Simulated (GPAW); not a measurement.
**Collinear magnetic orders of EuCd2Sb2 with GPAW**

Does EuCd2Sb2 prefer parallel or opposed moments, or none?

Main program and level: GPAW 26.7.0; PBE with U = 6 eV on Eu f; plane waves with GPAW's PAW setups, scalar-relativistic.

**1. Set-up**

The structure is trigonal, space group P-3m1 (No. 164). The conventional cell has a = 4.744 Å, b = 4.744 Å, c = 7.705 Å, α = 90.00°, β = 90.00°, γ = 120.00°. Nearest to Eu lie 6 Sb at 3.33 Å. Nearest to Cd lie 4 Sb at 2.89 to 3.00 Å. Nearest to Sb lie 4 Cd at 2.89 to 3.00 Å and 3 Eu at 3.33 Å. Farther neighbours are not listed.

As a file:

```cif
data_structure
_symmetry_space_group_name_H-M 'P-3m1'
_symmetry_Int_Tables_number 164
_cell_length_a 4.7439
_cell_length_b 4.7439
_cell_length_c 7.7045
_cell_angle_alpha 90.000
_cell_angle_beta 90.000
_cell_angle_gamma 120.000
_cell_volume 150.16
loop_
_atom_site_label
_atom_site_type_symbol
_atom_site_symmetry_multiplicity
_atom_site_Wyckoff_symbol
_atom_site_fract_x
_atom_site_fract_y
_atom_site_fract_z
_atom_site_occupancy
Eu1 Eu 1 a 0.00000 0.00000 0.00000 1
Cd1 Cd 2 d 0.66667 0.33333 0.36530 1
Sb1 Sb 2 d 0.66667 0.33333 0.75441 1
```

The cell comes from a database of computed structures and need not be the stable phase.

**2. Order 1, typed as ferro +**

The parallel start comes first: it fits the smallest cell, keeps the most symmetry and shows whether parallel moments form. A Hubbard U of customary size acts on the open shell; it was not fitted to this crystal.

Input file order1.py:

```python
import json
import numpy as np
from ase import Atoms
from ase.parallel import paropen, parprint
from gpaw import GPAW

atoms = Atoms(['Eu', 'Cd', 'Cd', 'Sb', 'Sb'],
    cell=[[4.74392158, 0.0, 0.0],
         [-2.37196079, 4.10835661, 0.0],
         [0.0, 0.0, 7.70451817]],
    scaled_positions=[[0.0, 0.0, 0.0],
         [0.66666667, 0.33333333, 0.36530419],
         [0.33333333, 0.66666667, 0.63469581],
         [0.66666667, 0.33333333, 0.75441209],
         [0.33333333, 0.66666667, 0.24558791]],
    pbc=True,
    magmoms=[7.0, 0.0, 0.0, 0.0, 0.0])
atoms.calc = GPAW(mode={'name': 'pw', 'ecut': 700},
    xc='PBE',
    kpts={'size': (8, 8, 4), 'gamma': True},
    occupations={'name': 'fermi-dirac', 'width': 0.05},
    convergence={'density': 1e-05, 'energy': 1e-05},
    maxiter=200,
    setups={'Eu': ':f,6.0'},
    symmetry={'tolerance': 1e-4},
    txt='order1.txt')
e = atoms.get_potential_energy(force_consistent=True)
res = {'free_energy': e, 'energy_sigma0': atoms.get_potential_energy(), 'fermi_energy': atoms.calc.get_fermi_level()}
res['moments'] = atoms.get_magnetic_moments().tolist()
res['total'] = atoms.get_magnetic_moment()
parprint('site moments (muB):', np.round(res['moments'], 3))
parprint(f"total moment: {res['total']:.3f} muB")
parprint(f'free energy: {e:.6f} eV')
atoms.calc.write('order1.gpw')
with paropen('results.json', 'w') as f:
    json.dump(res, f)
```

Started as:

```bash
OMP_NUM_THREADS=1 mpirun -n 4 gpaw python order1.py > order1.log
```

The log of the run:

```text
site moments (muB): [ 6.804e+00 -5.000e-03 -5.000e-03 -1.900e-02 -1.900e-02]
total moment: 6.993 muB
free energy: -23.148281 eV

--- order1.txt ---
Input parameters:
  mode=PW(ecut=700),
  convergence={'density': 1e-05, 'energy': 1e-05},
  kpts=MonkhorstPack(size=(8, 8, 4), gamma=True),
  maxiter=200,
  occupations=Occupations(name='fermi-dirac', width=0.05),
  setups={'Eu': ':f,6.0'},
  symmetry=Symmetry(tolerance=0.0001),
  xc=XC(name='PBE')

Diagonalizing LCAO Hamiltonian
Converting LCAO to pw mode

              Sb
         Cd

         Sb   Cd

       Eu

Atoms  # Å, Bohr magnetons
|   | symbol |         x |        y |        z |    initial magnetic moments |
|---|--------|-----------|----------|----------|-----------------------------|
| 0 |     Eu |  0.000000 | 0.000000 | 0.000000 | ( 0.0000,  0.0000,  7.0000) |
| 1 |     Cd |  2.371961 | 1.369452 | 2.814493 | ( 0.0000,  0.0000,  0.0000) |
| 2 |     Cd | -0.000000 | 2.738904 | 4.890025 | ( 0.0000,  0.0000,  0.0000) |
| 3 |     Sb |  2.371961 | 1.369452 | 5.812382 | ( 0.0000,  0.0000,  0.0000) |
| 4 |     Sb | -0.000000 | 2.738904 | 1.892137 | ( 0.0000,  0.0000,  0.0000) |

Unit cell  # Å
| periodic |         x |        y |        z |  lengths |     angles |
|----------|-----------|----------|----------|----------|------------|
|      yes |  4.743922 | 0.000000 | 0.000000 | 4.743922 |  90.000000 |
|      yes | -2.371961 | 4.108357 | 0.000000 | 4.743922 |  90.000000 |
|      yes |  0.000000 | 0.000000 | 7.704518 | 7.704518 | 120.000000 |

Number of symmetries: 12

BZ-sampling:
  Number of BZ points: 256
  Number of IBZ points: 35

  Monkhorst-Pack size: [8, 8, 4]
  Monkhorst-Pack shift: [0.0625, 0.0625, 0.125]

K-points  # in reciprocal-cell coordinates
|     |                                coordinates |     weight |
|-----|--------------------------------------------|------------|
|   0 | (  0.00000000,   0.00000000,   0.00000000) | 0.00390625 |
|   1 | (  0.00000000,   0.00000000,   0.25000000) | 0.00781250 |
|   2 | (  0.00000000,   0.00000000,   0.50000000) | 0.00390625 |
|   3 | (  0.12500000,   0.00000000,  -0.25000000) | 0.02343750 |
|   4 | (  0.12500000,   0.00000000,   0.00000000) | 0.02343750 |
|   5 | (  0.12500000,   0.00000000,   0.25000000) | 0.02343750 |
|   6 | (  0.12500000,   0.00000000,   0.50000000) | 0.02343750 |
|   7 | (  0.25000000,  -0.12500000,   0.00000000) | 0.02343750 |
|   8 | (  0.25000000,  -0.12500000,   0.25000000) | 0.04687500 |
|   9 | (  0.25000000,  -0.12500000,   0.50000000) | 0.02343750 |
| ... |                                            |            |
|  34 | (  0.50000000,   0.50000000,   0.50000000) | 0.01171875 |

Plane wave coefficients: 6344
Cutoff: 700.0 eV

Spin-components: 2 (collinear spins)
Bands:           51
Projectors:      32
Spin-degeneracy: 1
Datatype:        complex128

Parallelization:
  kpt:    4
  domain: 1
  band:   1

Density:
  Valence electrons: 71.0
  Components: 2
  Grid points: [30 30 48]
  Charge: 0.0  # |e|

Potential:
  Grid points: [30 30 48]

species:
  Eu:
    name:    Europium
    Z:       63.0
    valence: 17
    core:    46
    charge:  0.0  # [|e|]
    Hubbard: {U: 6.0,  # eV
              l: 3,
              scale: True}
    compensation charges:
      type: gauss
      rc: 0.35  # [Å]
      lmax: 2
    cutoffs:
      filter: 1.17  # [Å]
      core: 1.91  # [Å]
    projectors
    | kind |    occ | energy [eV] | rcut [Å] |
    |------|--------|-------------|----------|
    |   5s |  2.000 |     -44.666 |    1.164 |
    |   6s |  2.000 |      -3.623 |    1.164 |
    |   5p |  6.000 |     -23.775 |    1.164 |
    |   6p |  0.000 |      -1.197 |    1.164 |
    |   5d |  0.000 |      -1.557 |    1.164 |
    |   4f |  7.000 |      -2.712 |    1.164 |
    |    d |        |      25.654 |    1.164 |
    |    f |        |      24.500 |    1.164 |

    Using partial waves for Eu as LCAO basis

  Cd:
    name:    Cadmium
    Z:       48.0
    valence: 12
    core:    36
    charge:  0.0  # [|e|]
    compensation charges:
      type: gauss
      rc: 0.38  # [Å]
      lmax: 2
    cutoffs:
      filter: 2.12  # [Å]
      core: 2.62  # [Å]
    projectors
    | kind |    occ | energy [eV] | rcut [Å] |
    |------|--------|-------------|----------|
    |   5s |  2.000 |      -5.655 |    1.191 |
    |   5p |  0.000 |      -1.186 |    1.228 |
    |   4d | 10.000 |     -11.739 |    1.164 |
    |    s |        |      21.556 |    1.191 |
    |    p |        |      26.026 |    1.228 |
    |    d |        |      15.473 |    1.164 |

    Using partial waves for Cd as LCAO basis

  Sb:
    name:    Antimony
    Z:       51.0
    valence: 15
    core:    36
    charge:  0.0  # [|e|]
    compensation charges:
      type: gauss
      rc: 0.36  # [Å]
      lmax: 2
    cutoffs:
      filter: 2.23  # [Å]
      core: 2.23  # [Å]
    projectors
    | kind |    occ | energy [eV] | rcut [Å] |
    |------|--------|-------------|----------|
    |   5s |  2.000 |     -12.815 |    1.154 |
    |   5p |  3.000 |      -4.830 |    1.233 |
    |   4d | 10.000 |     -33.514 |    1.196 |
    |    s |        |      14.396 |    1.154 |
    |    p |        |      22.381 |    1.233 |
    |    d |        |      -6.303 |    1.196 |

    Using partial waves for Sb as LCAO basis

Reference energy: -951990.164780  # eV

eigensolver:
  PPCG
  Converge bands: occupied
  niter=2

density mixing:
  MSR1-Mixer
  Pratt-step length: 0.05
  Maximum mixing coefficient: 0.75
  Old densities: 10
  SVD Regularization: 0.005
  Good broyden scale: 1.0
  Trust region scale: 1.0
  Backstep threshold: 4.0
  History deletion threshold: 6.0
  Fourier metric: weight=20.0, sigma=0.015

occupation numbers:
  Fermi-Dirac:
    width: 0.0500  # eV

poisson solver:
  ecut: 5600.0  # eV

xc functional:
  name: PBE with 2 nearest neighbor stencil

convergence criteria:
- Maximum integral of absolute [dens]ity change: 1e-05 electrons / valence electron
- Maximum [total energy] change in last 3 cyles: 1e-05 eV / valence electron
- Maximum integral of absolute [eigenst]ate change: 4e-08 eV^2 / valence electron
maximum number of iterations: 200

SCF iterations
|iter     |      energy | eigst |  dens |  magmom |
|---------|-------------|-------|-------|---------|
|iter:   1|       0s |  -24.017500 | +0.52 |       |  +7.0058|
|iter:   2|      11s |  -23.767531 | -1.29 | -1.32 |  +7.0055|
|iter:   3|      21s |  -23.155645 | -0.91 | -1.37 |  +7.0025|
|iter:   4|      32s |  -23.142431 | -1.97 | -1.74 |  +6.9984|
|iter:   5|      42s |  -23.148169 | -2.76 | -2.10 |  +6.9950|
|iter:   6|      53s |  -23.147183 | -3.29 | -2.55 |  +6.9942|
|iter:   7|      64s |  -23.147355 | -4.15 | -2.98 |  +6.9934|
|iter:   8|      74s |  -23.147368c| -5.04 | -3.70 |  +6.9934|
|iter:   9|      85s |  -23.147370c| -6.00 | -4.15 |  +6.9933|
|iter:  10|      96s |  -23.147370c| -6.58 | -4.43 |  +6.9933|
|iter:  11|     103s |  -23.147370c| -7.53c| -4.92 |  +6.9933|
|iter:  12|     110s |  -23.147370c| -7.68c| -5.26c|  +6.9934|

Converged in 12 steps
Energy contributions relative to reference atoms: (reference = -951990.164780)

Energy contributions:
  Kinetic:          56.538853
  Coulomb:         -47.909029
  Zero:             -0.033303
  External:          0.000000
  Xc:              -31.742980
  Entropy:          -0.001822
  Spinorbit:         0.000000
  ----------------------------
  Free energy:     -23.148281
  Extrapolated:    -23.147370

dipole moment: (-12.990609, -22.500395, -42.195631)  # |e|*Ang

Total magnetic moment: (0.000000, 0.000000, 6.993350)

Local magnetic moments
|        x |        y |         z |
|----------|----------|-----------|
| 0.000000 | 0.000000 |  6.804172 |  # Eu   0
| 0.000000 | 0.000000 | -0.004635 |  # Cd   1
| 0.000000 | 0.000000 | -0.004635 |  # Cd   2
| 0.000000 | 0.000000 | -0.019124 |  # Sb   3
| 0.000000 | 0.000000 | -0.019124 |  # Sb   4

Fermi level: 6.399
Eigenvalues  # (at kpt = [0.000, 0.000, 0.000])
| band index |      eig [eV] | occ [0-1] |      eig [eV] | occ [0-1] |
|------------|---------------|-----------|---------------|-----------|
|          0 |       -34.001 |     1.000 |       -30.838 |     1.000 |
|        ... |               |           |               |           |
|         27 |         4.584 |     1.000 |         5.020 |     1.000 |
|         28 |         4.626 |     1.000 |         5.020 |     1.000 |
|         29 |         4.626 |     1.000 |         6.042 |     0.999 |
|         30 |         4.690 |     1.000 |         6.366 |     0.658 |
|         31 |         4.712 |     1.000 |         6.366 |     0.658 |
|         32 |         4.712 |     1.000 |         6.687 |     0.003 |
|         33 |         4.743 |     1.000 |         7.033 |     0.000 |
|         34 |         4.935 |     1.000 |         8.462 |     0.000 |
|         35 |         4.935 |     1.000 |         8.687 |     0.000 |
|         36 |         6.256 |     0.945 |         8.687 |     0.000 |
|         37 |         6.530 |     0.067 |         9.777 |     0.000 |
|         38 |         6.530 |     0.067 |         9.777 |     0.000 |
|         39 |         6.721 |     0.002 |        10.057 |     0.000 |
|         40 |         6.943 |     0.000 |        10.057 |     0.000 |
|         41 |         8.060 |     0.000 |        11.408 |     0.000 |
|        ... |               |           |               |           |
|         50 |        14.177 |     0.000 |        15.171 |     0.000 |

No gap
No difference between direct/indirect transitions
```

Elapsed: 2.2 min, on 4 MPI ranks of Intel Xeon Platinum 8259CL at 2.50GHz (Skylake/Cascade Lake), shared host; peak memory 1.6 GiB.

Spin moment in the augmentation sphere by atom:

```
atom  spin moment in the augmentation sphere (μB)
 Eu1                                         6.80
 Cd2                                         0.00
 Cd3                                         0.00
 Sb4                                        -0.02
 Sb5                                        -0.02
```

Numbers from this step:

```
magnetization : 6.993 μB
final state   : ferromagnetic
```

After 12 cycles the largest moment stands at 6.80 μB.

(Part 1 of 2 ends here.)

[Logs and program files are shortened in this print: banners, set-up blocks, solver, clock and traceback lines can be left out without a mark of their own.]

[Logs are printed without paths, hosts, clocks, repeated set-up lines and the standing remarks that a program may print on its own settings, such as how far it seeks lower states.]

[Hosts, paths, dates, database ids (printed as entryN), source tags and the programs' standing remarks are cut or masked in the printed files.]

[Where a cell is said to come from a database of computed structures, the database is the Materials Project.]
